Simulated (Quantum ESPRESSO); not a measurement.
# Bands by layer and vacuum level of the (001) face of hcp Be (8-atom slab), part 2 of 5

How far below the vacuum do the levels of the (001) face of hcp Be (8-atom slab) lie, and where along the normal do they sit?

Quantum ESPRESSO 7.5; DFT, PBEsol, plane waves, ultrasoft GBRV pseudopotentials, scalar-relativistic.

So far: The starting structure; Relaxation.

## (3) Self-consistent run

The self-consistent run comes first.

The input, scf.in:

```
&control
  calculation = 'scf'
  prefix = 'pes'
  outdir = './tmp'
  pseudo_dir = './pp'
  tprnfor = .true.
/
&system
  ibrav = 0
  nat = 8
  ntyp = 1
  ecutwfc = 40.0
  ecutrho = 200.0
  occupations = 'smearing'
  nbnd = 24
  smearing = 'fd'
  degauss = 0.00367
/
&electrons
  conv_thr = 4.8e-08
  mixing_beta = 0.3
  electron_maxstep = 120
  mixing_mode = 'local-TF'
/
ATOMIC_SPECIES
Be 9.0122 be_pbesol_v1.4.uspp.F.UPF
CELL_PARAMETERS angstrom
 2.285299930 0.000000000 0.000000000
 -1.142649960 1.979126870 0.000000000
 0.000000000 0.000000000 26.544700220
ATOMIC_POSITIONS crystal
Be 0.333333330 0.666666670 0.736511930
Be 0.666666670 0.333333330 0.668531030
Be 0.333333330 0.666666670 0.601295170
Be 0.666666670 0.333333330 0.533756270
Be 0.333333330 0.666666670 0.466243730
Be 0.666666670 0.333333330 0.398704830
Be 0.333333330 0.666666670 0.331468970
Be 0.666666670 0.333333330 0.263488070
K_POINTS automatic
18 18 1 0 0 0
```

Launch:

```console
OMP_NUM_THREADS=1 mpirun -n 4 pw.x -nk 4 -in scf.in > scf.out
```

What it wrote:

```text
[banner, memory and clock lines left out]
Program PWSCF v.7.5 starts

          URL

     Message from routine setup:
     using ibrav=0 with symmetry is DISCOURAGED, use correct ibrav instead

     G-vector sticks info

     bravais-lattice index     =            0
     lattice parameter (alat)  =       4.3186  a.u.
     unit-cell volume          =     810.1982 (a.u.)^3
     number of atoms/cell      =            8
     number of atomic types    =            1
     number of electrons       =        32.00
     number of Kohn-Sham states=           24
     kinetic-energy cutoff     =      40.0000  Ry
     charge density cutoff     =     200.0000  Ry
     scf convergence threshold =      4.8E-08
     mixing beta               =       0.3000
     number of iterations used =            8  local-TF  mixing
     Exchange-correlation= SLA  PW   PSX  PSC
                           (   1   4  10   8   0   0   0)

     celldm(1)=   4.318591  celldm(2)=   0.000000  celldm(3)=   0.000000
     celldm(4)=   0.000000  celldm(5)=   0.000000  celldm(6)=   0.000000

     crystal axes: (cart. coord. in units of alat)
               a(1) = (   1.000000   0.000000   0.000000 )
               a(2) = (  -0.500000   0.866025   0.000000 )
               a(3) = (   0.000000   0.000000  11.615412 )

     reciprocal axes: (cart. coord. in units 2 pi/alat)
               b(1) = (  1.000000  0.577351 -0.000000 )
               b(2) = (  0.000000  1.154701  0.000000 )
               b(3) = (  0.000000 -0.000000  0.086093 )

     PseudoPot. # 1 for Be read from file:
     ./pp/be_pbesol_v1.4.uspp.F.UPF
     Pseudo is Ultrasoft, Zval =  4.0
     Generated by new atomic code, or converted to UPF format
     Using radial grid of  769 points,  6 beta functions with:
                l(1) =   0
                l(2) =   0
                l(3) =   0
                l(4) =   1
                l(5) =   1
                l(6) =   2
     Q(r) pseudized with 10 coefficients,  rinner =    1.000   1.000   1.000
                                                       1.000   1.000

     atomic species   valence    mass     pseudopotential
     Be                4.00     9.01220     Be( 1.00)

     12 Sym. Ops., with inversion, found

   Cartesian axes

     site n.     atom                  positions (alat units)
         1        Be     tau(   1) = (  -0.0000000   0.5773500   8.5548895  )
         2        Be     tau(   2) = (   0.5000000   0.2886750   7.7652633  )
         3        Be     tau(   3) = (  -0.0000000   0.5773500   6.9842911  )
         4        Be     tau(   4) = (   0.5000000   0.2886750   6.1997990  )
         5        Be     tau(   5) = (  -0.0000000   0.5773500   5.4156130  )
         6        Be     tau(   6) = (   0.5000000   0.2886750   4.6311209  )
         7        Be     tau(   7) = (  -0.0000000   0.5773500   3.8501487  )
         8        Be     tau(   8) = (   0.5000000   0.2886750   3.0605225  )

     number of k points=    37  Fermi-Dirac smearing, width (Ry)=  0.0037
                       cart. coord. in units 2pi/alat
        k(    1) = (   0.0000000   0.0000000   0.0000000), wk =   0.0061728
        k(    2) = (   0.0000000   0.0641501   0.0000000), wk =   0.0370370
        k(    3) = (   0.0000000   0.1283001   0.0000000), wk =   0.0370370
        k(    4) = (   0.0000000   0.1924502   0.0000000), wk =   0.0370370
        k(    5) = (   0.0000000   0.2566002   0.0000000), wk =   0.0370370
        k(    6) = (   0.0000000   0.3207503   0.0000000), wk =   0.0370370
        k(    7) = (   0.0000000   0.3849004   0.0000000), wk =   0.0370370
        k(    8) = (   0.0000000   0.4490504   0.0000000), wk =   0.0370370
        k(    9) = (   0.0000000   0.5132005   0.0000000), wk =   0.0370370
        k(   10) = (   0.0000000  -0.5773505   0.0000000), wk =   0.0185185
        k(   11) = (   0.0555556   0.0962251   0.0000000), wk =   0.0370370
        k(   12) = (   0.0555556   0.1603751   0.0000000), wk =   0.0740741
        k(   13) = (   0.0555556   0.2245252   0.0000000), wk =   0.0740741
        k(   14) = (   0.0555556   0.2886753   0.0000000), wk =   0.0740741
        k(   15) = (   0.0555556   0.3528253   0.0000000), wk =   0.0740741
        k(   16) = (   0.0555556   0.4169754   0.0000000), wk =   0.0740741
[...]
k(   30) = (   0.1666667   0.5452755   0.0000000), wk =   0.0740741
        k(   31) = (   0.2222222   0.3849004   0.0000000), wk =   0.0370370
        k(   32) = (   0.2222222   0.4490504   0.0000000), wk =   0.0740741
        k(   33) = (   0.2222222   0.5132005   0.0000000), wk =   0.0740741
        k(   34) = (   0.2222222   0.5773505   0.0000000), wk =   0.0370370
        k(   35) = (   0.2777778   0.4811254   0.0000000), wk =   0.0370370
        k(   36) = (   0.2777778   0.5452755   0.0000000), wk =   0.0740741
        k(   37) = (   0.3333333   0.5773505   0.0000000), wk =   0.0123457

     Dense  grid:    38745 G-vectors     FFT dimensions: (  20,  20, 225)

     Smooth grid:    27639 G-vectors     FFT dimensions: (  18,  18, 216)

     Initial potential from superposition of free atoms

     starting charge      31.9987, renormalised to      32.0000

     negative rho (up, down):  5.116E-05 0.000E+00
     Starting wfcs are   40 randomized atomic wfcs

     per-process dynamical memory:    46.8 Mb

     Self-consistent Calculation

     iteration #  1     ecut=    40.00 Ry     beta= 0.30
     Davidson diagonalization with overlap
     ethr =  1.00E-02,  avg # of iterations =  3.1

     negative rho (up, down):  3.911E-07 0.000E+00

     total energy              =    -224.74367651 Ry
     estimated scf accuracy    <       0.32829786 Ry

     iteration #  2     ecut=    40.00 Ry     beta= 0.30
     Davidson diagonalization with overlap
     ethr =  1.03E-03,  avg # of iterations =  1.1

     negative rho (up, down):  4.034E-07 0.000E+00

     total energy              =    -224.69876464 Ry
     estimated scf accuracy    <       0.22840850 Ry

     iteration #  3     ecut=    40.00 Ry     beta= 0.30
     Davidson diagonalization with overlap
     ethr =  7.14E-04,  avg # of iterations =  3.1

     total energy              =    -224.71608834 Ry
     estimated scf accuracy    <       0.02129246 Ry

     iteration #  4     ecut=    40.00 Ry     beta= 0.30
     Davidson diagonalization with overlap
     ethr =  6.65E-05,  avg # of iterations =  4.4

     negative rho (up, down):  7.852E-07 0.000E+00

     total energy              =    -224.71169972 Ry
     estimated scf accuracy    <       0.01850932 Ry

     iteration #  5     ecut=    40.00 Ry     beta= 0.30
     Davidson diagonalization with overlap
     ethr =  5.78E-05,  avg # of iterations =  3.0

     negative rho (up, down):  1.084E-06 0.000E+00

     total energy              =    -224.71184496 Ry
     estimated scf accuracy    <       0.00680240 Ry

     iteration #  6     ecut=    40.00 Ry     beta= 0.30
     Davidson diagonalization with overlap
     ethr =  2.13E-05,  avg # of iterations =  3.1

     negative rho (up, down):  6.016E-03 0.000E+00

     total energy              =    -224.71073768 Ry
     estimated scf accuracy    <       0.00479732 Ry

     iteration #  7     ecut=    40.00 Ry     beta= 0.30
     Davidson diagonalization with overlap
     ethr =  1.50E-05,  avg # of iterations =  4.6

     negative rho (up, down):  5.969E-03 0.000E+00

     total energy              =    -224.71088230 Ry
     estimated scf accuracy    <       0.00143986 Ry

     iteration #  8     ecut=    40.00 Ry     beta= 0.30
     Davidson diagonalization with overlap
     ethr =  4.50E-06,  avg # of iterations =  3.3

     negative rho (up, down):  6.963E-03 0.000E+00

     total energy              =    -224.71080402 Ry
     estimated scf accuracy    <       0.00102355 Ry

     iteration #  9     ecut=    40.00 Ry     beta= 0.30
     Davidson diagonalization with overlap
     ethr =  3.20E-06,  avg # of iterations =  4.7

     negative rho (up, down):  2.923E-03 0.000E+00

     total energy              =    -224.71090147 Ry
     estimated scf accuracy    <       0.00006138 Ry

     iteration # 10     ecut=    40.00 Ry     beta= 0.30
     Davidson diagonalization with overlap
     ethr =  1.92E-07,  avg # of iterations =  4.0

     negative rho (up, down):  6.525E-04 0.000E+00

     total energy              =    -224.71090269 Ry
     estimated scf accuracy    <       0.00004446 Ry

     iteration # 11     ecut=    40.00 Ry     beta= 0.30
     Davidson diagonalization with overlap
     ethr =  1.39E-07,  avg # of iterations =  4.0

     negative rho (up, down):  3.998E-04 0.000E+00

     total energy              =    -224.71091026 Ry
     estimated scf accuracy    <       0.00000112 Ry

     iteration # 12     ecut=    40.00 Ry     beta= 0.30
     Davidson diagonalization with overlap
     ethr =  3.49E-09,  avg # of iterations =  2.3

     negative rho (up, down):  6.935E-05 0.000E+00

     total energy              =    -224.71091409 Ry
     estimated scf accuracy    <       0.00000021 Ry

     iteration # 13     ecut=    40.00 Ry     beta= 0.30
     Davidson diagonalization with overlap
     ethr =  6.65E-10,  avg # of iterations =  3.6

     negative rho (up, down):  5.281E-05 0.000E+00

     End of self-consistent calculation

          k = 0.0000 0.0000 0.0000 (  3527 PWs)   bands (ev):

   -96.9562 -96.9427 -96.8014 -96.8013 -96.5154 -96.5154 -96.4501 -96.4499
    -8.9108  -8.3560  -7.6679  -6.8011  -5.7330  -4.4687  -3.1512  -0.7114
    -0.5158   4.2698   5.9266   6.8346   7.0836   8.4414   8.7679  10.7761

          k = 0.0000 0.0642 0.0000 (  3545 PWs)   bands (ev):

   -96.9557 -96.9425 -96.8011 -96.8010 -96.5151 -96.5150 -96.4497 -96.4497
    -8.8235  -8.2683  -7.5797  -6.7121  -5.6425  -4.3754  -3.0507  -0.6141
    -0.4108   4.3109   5.9965   6.9352   7.1861   8.5410   8.8509  10.8620

          k = 0.0000 0.1283 0.0000 (  3529 PWs)   bands (ev):

   -96.9542 -96.9416 -96.7999 -96.7998 -96.5139 -96.5138 -96.4486 -96.4486
    -8.5612  -8.0054  -7.3154  -6.4453  -5.3718  -4.0969  -2.7509  -0.3249
    -0.0964   4.4299   6.1944   7.2317   7.4965   8.8387   9.0932  11.1150

          k = 0.0000 0.1925 0.0000 (  3489 PWs)   bands (ev):

   -96.9518 -96.9403 -96.7981 -96.7981 -96.5120 -96.5119 -96.4469 -96.4469
    -8.1239  -7.5674  -6.8755  -6.0022  -4.9236  -3.6375  -2.2579   0.1459
     0.4245   4.6069   6.4779   7.6995   8.0188   9.3234   9.4643  11.4978

          k = 0.0000 0.2566 0.0000 (  3461 PWs)   bands (ev):

   -96.9490 -96.9387 -96.7960 -96.7959 -96.5098 -96.5097 -96.4449 -96.4448
    -7.5117  -6.9550  -6.2620  -5.3863  -4.3036  -3.0065  -1.5857   0.7710
     1.1453   4.7799   6.7296   8.2241   8.7346   9.8232   9.9194  11.1330

          k = 0.0000 0.3208 0.0000 (  3470 PWs)   bands (ev):

   -96.9462 -96.9371 -96.7938 -96.7938 -96.5075 -96.5075 -96.4429 -96.4429
[...]
k = 0.0000 0.3849 0.0000 (  3458 PWs)   bands (ev):

[...]
k = 0.0000 0.4491 0.0000 (  3442 PWs)   bands (ev):

[...]
k = 0.0000 0.5132 0.0000 (  3432 PWs)   bands (ev):

[...]
k = 0.0000-0.5774 0.0000 (  3424 PWs)   bands (ev):

[...]
k = 0.0556 0.0962 0.0000 (  3541 PWs)   bands (ev):

[...]
k = 0.0556 0.1604 0.0000 (  3509 PWs)   bands (ev):

[...]
k = 0.0556 0.2245 0.0000 (  3472 PWs)   bands (ev):

[...]
k = 0.0556 0.2887 0.0000 (  3467 PWs)   bands (ev):

[...]
k = 0.0556 0.3528 0.0000 (  3452 PWs)   bands (ev):

[...]
k = 0.0556 0.4170 0.0000 (  3434 PWs)   bands (ev):

[...]
k = 0.0556 0.4811 0.0000 (  3429 PWs)   bands (ev):

[...]
k = 0.1667 0.5453 0.0000 (  3454 PWs)   bands (ev):

[...]
k = 0.2222 0.3849 0.0000 (  3482 PWs)   bands (ev):

[...]
k = 0.2222 0.4491 0.0000 (  3460 PWs)   bands (ev):

[...]
k = 0.2222 0.5132 0.0000 (  3446 PWs)   bands (ev):

[...]
k = 0.2222 0.5774 0.0000 (  3446 PWs)   bands (ev):

[...]
k = 0.2778 0.4811 0.0000 (  3458 PWs)   bands (ev):

[...]
-2.3457  -1.8220  -1.1916  -0.4360   0.4249   1.3342   2.2700   2.5404
     2.7302   3.2052   3.7914   4.5051   5.2771   6.0193   6.2473   7.2555

          k = 0.2778 0.5453 0.0000 (  3444 PWs)   bands (ev):

   -96.9356 -96.9340 -96.7872 -96.7871 -96.5006 -96.5006 -96.4366 -96.4366
    -1.0534  -0.5368   0.0269   0.5572   0.9213   0.9262   1.8023   1.8389
     2.3521   2.6256   3.0799   3.5767   4.2754   5.3564   6.6924   7.7953

          k = 0.3333 0.5774 0.0000 (  3432 PWs)   bands (ev):

   -96.9345 -96.9345 -96.7869 -96.7869 -96.5003 -96.5003 -96.4364 -96.4364
    -0.1283   0.5301   0.9763   0.9763   1.1150   1.1150   1.3697   1.4192
     1.4192   2.4307   2.7318   2.7318   3.7111   5.2163   6.8854   8.2619

     the Fermi energy is     1.8761 ev

!    total energy              =    -224.71091428 Ry
     estimated scf accuracy    <       0.00000002 Ry
     smearing contrib. (-TS)   =      -0.00100017 Ry
     internal energy E=F+TS    =    -224.70991411 Ry

     The total energy is F=E-TS. E is the sum of the following terms:
     one-electron contribution =   -1544.85628982 Ry
     hartree contribution      =     739.84710183 Ry
     xc contribution           =     -39.53031733 Ry
     ewald contribution        =     619.82959120 Ry

     convergence has been achieved in  13 iterations

     Forces acting on atoms (cartesian axes, Ry/au):

     atom    1 type  1   force =    -0.00000000   -0.00000000    0.00106808
     atom    2 type  1   force =     0.00000000    0.00000000   -0.00042801
     atom    3 type  1   force =     0.00000000    0.00000000   -0.00049315
     atom    4 type  1   force =     0.00000000    0.00000000    0.00009297
     atom    5 type  1   force =     0.00000000    0.00000000   -0.00009297
     atom    6 type  1   force =     0.00000000    0.00000000    0.00049315
     atom    7 type  1   force =    -0.00000000    0.00000000    0.00042801
     atom    8 type  1   force =     0.00000000   -0.00000000   -0.00106808

     Total force =     0.001775     Total SCF correction =     0.000389
     SCF correction compared to forces is large: reduce conv_thr to get better values

     XML data file, charge density, pseudopotentials, collected wavefunctions

                                        0.00s GPU  (     631 calls)
```

Run time: 75 s. Hardware: 4 MPI ranks of Intel Xeon at 2.50GHz (Skylake/Cascade Lake), shared host; 4.5 min of CPU time.

This step gave:

```
free energy : -3057.3477 eV
```

## (4) Planar potential and vacuum level

pp.x writes the bare plus Hartree potential and average.x takes its planar mean, whose flat part in the vacuum is the vacuum level.

The input, pp.in:

```
&inputpp
  prefix = 'pes'
  outdir = './tmp'
  filplot = 'v.dat'
  plot_num = 11
/
```

The input, average.in:

```
1
v.dat
1.0
400
3
3.779
```

Launch:

```console
OMP_NUM_THREADS=1 pp.x -in pp.in > pp.out
OMP_NUM_THREADS=1 average.x < average.in > average.out
```

What it wrote:

```text
[banner, memory and clock lines left out]
Program POST-PROC v.7.5 starts

          URL

     ./tmp/pes.save/

     IMPORTANT: XC functional enforced from input :
     Exchange-correlation= PBESOL
                           (   1   4  10   8   0   0   0)
     Any further DFT definition will be discarded
     Please, verify this is what you really want

     G-vector sticks info

     negative rho (up, down):  5.281E-05 0.000E+00

     Calling punch_plot, plot_num =  11
     Writing data to file  v.dat
     Message from routine chdens:
     namelist plot not found or invalid, exiting
```

The job ended after 3.7 s (1 MPI rank).

This step gave:

- work function, upper face: 5.429 eV
- work function, lower face: 5.429 eV

The planar mean, electrostatic potential oscillates, so the rows of the table below give means over windows of 1.79 Å about each position, cut where the curve ends. Its maxima inside the range that stand out by 2 % of the span (Å: eV): 7.9: -0.985, 9.7: -1.43, 11.5: -1.59, 13.3: -1.65, 15.1: -1.59, 16.9: -1.43, 18.6: -0.985. Its minima: 7.0: -7.58, 8.8: -8.00, 10.6: -8.33, 12.4: -8.48, 14.1: -8.48, 15.9: -8.33, 17.7: -8.00, 19.6: -7.58.

From the Fermi level. Planar mean, electrostatic potential against z; means over each step:

z (Å), planar mean, electrostatic potential (eV) and a bar from the least value:
```
     0.90       5.43 ##############################
     2.69       5.43 ##############################
     4.47       5.31 ##############################
     6.27      -1.32 ############
     8.05      -4.88 ##
     9.84      -5.33 #
    11.63      -5.50 
    13.43      -5.56 
    15.21      -5.48 
    17.00      -5.28 #
    18.79      -4.81 ##
    20.59       0.82 #################
    22.38       5.38 ##############################
    24.16       5.43 ##############################
    25.96       5.43 ##############################
```

(Part 2 of 5 ends here.)

[Logs are printed without paths, hosts, clocks, repeated set-up lines and the standing remarks that a program may print on its own settings, such as how far it seeks lower states.]

[Hosts, paths, dates, database ids (printed as entryN), source tags and the programs' standing remarks are cut or masked in the printed files.]

[Maps of the electrostatic potential energy from the unnamed code leave out the sawtooth potential of an applied field or a dipole correction, so their vacuum need not be flat; work functions include it.]
